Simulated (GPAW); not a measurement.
# Dielectric function and optical constants of TePb, part 2 of 2

Wanted: where TePb starts to absorb, how strongly, and its refractive index.

GPAW 26.7.0; DFT, LDA, plane-wave PAW (GPAW data sets), scalar-relativistic, RPA, optical limit.

So far. Step 2 (Ground state): There is a gap, 0.62 eV on this mesh (points off the mesh can give less), so no carriers' term is needed.

## 4. Dielectric function, RPA

Local fields let the induced charge screen the field inside the cell, which as a rule lowers ε, most along directions where the density is uneven.

This step: DFT, LDA, plane-wave PAW (GPAW data sets), scalar-relativistic, RPA, optical limit (GPAW 26.7.0).

df.py

```python
from gpaw.response.df import DielectricFunction

df = DielectricFunction('full.gpw', frequencies={'type': 'nonlinear', 'domega0': 0.03, 'omega2': 8},
                        ecut=50,
                        eta=0.15,
                        nbands=42,
                        txt='df.txt')
for direction in ['x']:
    df.get_dielectric_function(xc='RPA', direction=direction, filename=f'df_{direction}.csv')
```

The run is started by

```bash
$ OMP_NUM_THREADS=1 python df.py
```

Numbers of over 12 decimals in the logs are rounded to 6 here.

Log:

```text
Using integrator: PointIntegrator
NonLinearFrequencyDescriptor(from 0.000 to 47.973 eV, 460 points)
Nonperiodic BCs:  [False False False]
Using integrator: PointIntegrator
NonLinearFrequencyDescriptor(from 0.000 to 47.973 eV, 460 points)
Nonperiodic BCs:  [False False False]

Calculating chi0 body with:
    Ground state adapter containing:
    Number of spins: 1
    Number of kpoints: 729
    Number of irreducible kpoints: 35
    Number of completely occupied states: 10
    Number of partially occupied states: 10

    Linear response parametrization:
    q_c: [0.0, 0.0, 0.0]
    Number of frequency points: 460
    Planewave cutoff: 50.0
    Number of bands: 42
    Number of planewaves: 59
    Broadening (eta): 0.15

Integrating chi0 body.

Symmetries of q_c:
    Direct symmetries (Uq -> q): 48
    Indirect symmetries (TUq -> q): 0
In total 48 allowed symmetries.

35 groups of equivalent kpoints. 95.198903% reduction.

Integral kind: spectral function

Calculating chi0 optical extensions with:
    Ground state adapter containing:
    Number of spins: 1
    Number of kpoints: 729
    Number of irreducible kpoints: 35
    Number of completely occupied states: 10
    Number of partially occupied states: 10

    Linear response parametrization:
    Number of frequency points: 460
    Planewave cutoff: 50.0
    Number of bands: 42
    Number of planewaves: 59
    Broadening (eta): 0.15
Integrating chi0 head and wings.

Symmetries of q_c:
    Direct symmetries (Uq -> q): 48
    Indirect symmetries (TUq -> q): 0
In total 48 allowed symmetries.

35 groups of equivalent kpoints. 95.198903% reduction.

Integral kind: spectral function wings
```

It took 9.2 s on 1 thread of Arm Neoverse V2, shared host; peak memory 0.3 GiB.

This step gave:

- electronic dielectric constant ε∞, mean over x, y and z (by symmetry where fewer were run): 29.13

Some rows of df_x.csv (energy; Re and Im without local fields; Re and Im with them):

```text
0.000000, 31.448919, 0.000000, 29.126733, 0.000000
0.460735, 33.465694, 1.516251, 30.960013, 1.377626
0.943989, 41.651869, 6.211865, 38.322174, 5.614969
1.451455, 51.471338, 30.569475, 46.839730, 26.917386
1.984998, -6.424126, 57.621253, -3.140675, 54.086179
2.546682, -23.422630, 23.500404, -22.050622, 24.649452
3.138794, -11.776363, 9.881375, -11.653784, 10.001511
3.763875, -8.246332, 4.658375, -8.436651, 4.796427
4.424758, -4.297892, 2.968814, -4.721058, 2.929232
5.124608, -1.051019, 2.241869, -1.861066, 1.911290
5.866977, 0.088812, 3.826497, -0.572969, 2.781644
6.655862, -0.435832, 4.957946, -0.333605, 3.359563
7.495775, -2.719819, 3.254769, -1.991368, 3.047952
8.391833, -1.438436, 1.846311, -1.274035, 1.560580
9.349861, -1.207785, 1.501216, -1.045012, 1.182264
10.376517, -1.213863, 1.180791, -0.692017, 1.110435
11.479449, -0.733565, 0.815787, -0.437405, 0.780951
12.667487, -0.402575, 0.642466, -0.180411, 0.566151
13.950874, -0.147582, 0.401043, -0.028941, 0.374726
```

Sum at mesh points, not converged in k; values under the direct gap are tails of Lorentzian lines. Im ε, E ∥ x against photon energy; read off at these points:

photon energy (eV), Im ε, E ∥ x and a bar:
```
     0.00        0.0 
     0.50        1.6 #
     1.00        6.8 ###
     1.50       31.3 ##############
     1.80       68.9 ##############################
     2.00       52.8 #######################
     2.50       27.3 ############
     3.00       10.9 #####
     3.50        7.0 ###
     4.00        3.7 ##
     4.50        2.8 #
     5.00        1.8 #
     5.50        2.1 #
     6.00        2.9 #
     6.50        3.0 #
     7.00        3.8 ##
     7.50        3.0 #
     8.00        2.2 #
     8.50        1.5 #
     9.00        1.6 #
     9.50        1.1 
    10.00        1.3 #
    10.50        1.0 
    11.00        1.0 
    11.50        0.8 
    12.00        0.7 
    12.50        0.6 
    13.00        0.5 
    13.50        0.6
```

The reflectivity at normal incidence, E ∥ x has structure finer than the step of the table below, so its rows give means over 0.5 eV, whole bins alone (the curve runs from 0 to 14.0 eV). Peaks (eV: height): 2.70: 77.3, 7.67: 46.5, 10.45: 35.6, 11.18: 38.0, 12.42: 32.1.

Sum at mesh points, not converged in k. Reflectivity at normal incidence, E ∥ x against photon energy; means over each step:

| photon energy (eV) | reflectivity at normal incidence, E ∥ x (%) |
| --- | --- |
| 0.5 | 48.7 |
| 1.0 | 53.5 |
| 1.5 | 60.8 |
| 2.0 | 69.1 |
| 2.5 | 75.3 |
| 3.0 | 73.5 |
| 3.5 | 71.8 |
| 4.0 | 70.3 |
| 4.5 | 66.9 |
| 5.0 | 55.5 |
| 5.5 | 34.3 |
| 6.0 | 27.6 |
| 6.5 | 29.9 |
| 7.0 | 34.4 |
| 7.5 | 43.2 |
| 8.0 | 43.8 |
| 8.5 | 40.5 |
| 9.0 | 38.0 |
| 9.5 | 36.7 |
| 10.0 | 32.4 |
| 10.5 | 32.9 |
| 11.0 | 34.1 |
| 11.5 | 33.9 |
| 12.0 | 27.0 |
| 12.5 | 29.5 |
| 13.0 | 25.2 |
| 13.5 | 20.9 |

The loss function −Im 1/ε at q → 0, E ∥ x has structure finer than the step of the table below, so its rows give means over 0.5 eV, whole bins alone (the curve runs from 0 to 14.0 eV). Peaks (eV: height): 13.08: 2.14.

Sum at mesh points, not converged in k; values under the direct gap are tails of Lorentzian lines. Table of loss function −Im 1/ε at q → 0, E ∥ x by energy loss; means over each step:

energy loss (eV), loss function −Im 1/ε at q → 0, E ∥ x and a bar:
```
      0.5       0.00 
      1.0       0.00 
      1.5       0.01 
      2.0       0.02 
      2.5       0.02 
      3.0       0.04 #
      3.5       0.05 #
      4.0       0.07 #
      4.5       0.10 ##
      5.0       0.21 ###
      5.5       0.37 ######
      6.0       0.33 #####
      6.5       0.30 #####
      7.0       0.25 ####
      7.5       0.24 ####
      8.0       0.30 #####
      8.5       0.41 #######
      9.0       0.44 #######
      9.5       0.60 ##########
     10.0       0.60 ##########
     10.5       0.73 ############
     11.0       0.72 ############
     11.5       1.00 ################
     12.0       1.23 ####################
     12.5       1.37 ######################
     13.0       1.86 ##############################
     13.5       1.77 #############################
```

Sum at mesh points, not converged in k; values under the direct gap are tails of Lorentzian lines. Im ε, E ∥ x against photon energy; read off at these points:

```
photon energy (eV)  without local fields  with local fields
              0.00                     0                  0
              0.50                  1.71               1.55
              1.00                  7.50               6.75
              1.50                  35.9               31.3
              1.80                  76.9               68.9
              2.00                  56.3               52.8
              2.50                  26.1               27.3
              3.00                  10.7               10.9
              3.50                  6.97               6.98
              4.00                  3.71               3.70
              4.50                  2.79               2.77
              5.00                  2.03               1.82
              5.50                  2.80               2.11
              6.00                  4.13               2.87
              6.50                  4.22               2.97
              7.00                  5.00               3.81
              7.50                  3.23               3.03
              8.00                  2.46               2.19
              8.50                  1.88               1.55
              9.00                  1.99               1.57
              9.50                  1.54               1.05
             10.00                  1.60               1.34
             10.50                  1.06              0.994
             11.00                  1.02               1.05
             11.50                 0.803              0.773
             12.00                 0.822              0.716
             12.50                 0.600              0.585
             13.00                 0.500              0.480
             13.50                 0.563              0.577
```

From ε follow the optical constants at some laser and lamp lines:

```csv
wavelength (nm),n,k,R (%),1/α
1064,6.81,1.026,56.1,82 nm
800,7.48,2.512,61.7,25 nm
532,3.52,5.686,73.3,7.4 nm
405,1.39,3.765,72.1,8.6 nm
365,1.11,3.367,71.9,8.6 nm
308,0.74,2.540,68.9,9.6 nm
193,1.09,1.413,31.5,11 nm
```

Below the direct gap, k and the depth come from the tails of the Lorentzian lines, not from transitions.

## 5. Summary of results

```
electronic dielectric constant ε∞, mean over x, y and z (by symmetry where fewer were run) (RPA) : 29.1
```

In words: At this level (LDA, RPA) TePb has ε∞ = 29.1 and n = 5.95 at 1550 nm. On the mesh the gap is 0.81 eV and the least direct gap 0.81 eV. Local fields change the static value along x from 31.45 to 29.13 (-7 %). Excitons and phonon-assisted transitions are missing; LDA gaps are as a rule too small, which pulls the onset down and ε∞ up, while the missing spin-orbit coupling works the other way with such heavy atoms. Spin-orbit coupling is left out although heavy atoms are present. The sum runs over mesh points 0.19 Å⁻¹ apart with no interpolation, so peaks are partly noise of the mesh; over so small a direct gap single mesh points weigh heavily, so ε∞, n and their changes from run to run can be far off.

[Machine, clock and banner lines and Python warnings are left out of the logs.]

[Logs are printed without paths, hosts, clocks, repeated set-up lines and the standing remarks that a program may print on its own settings, such as how far it seeks lower states.]

[Hosts, paths, dates, database ids (printed as entryN), source tags and the programs' standing remarks are cut or masked in the printed files.]
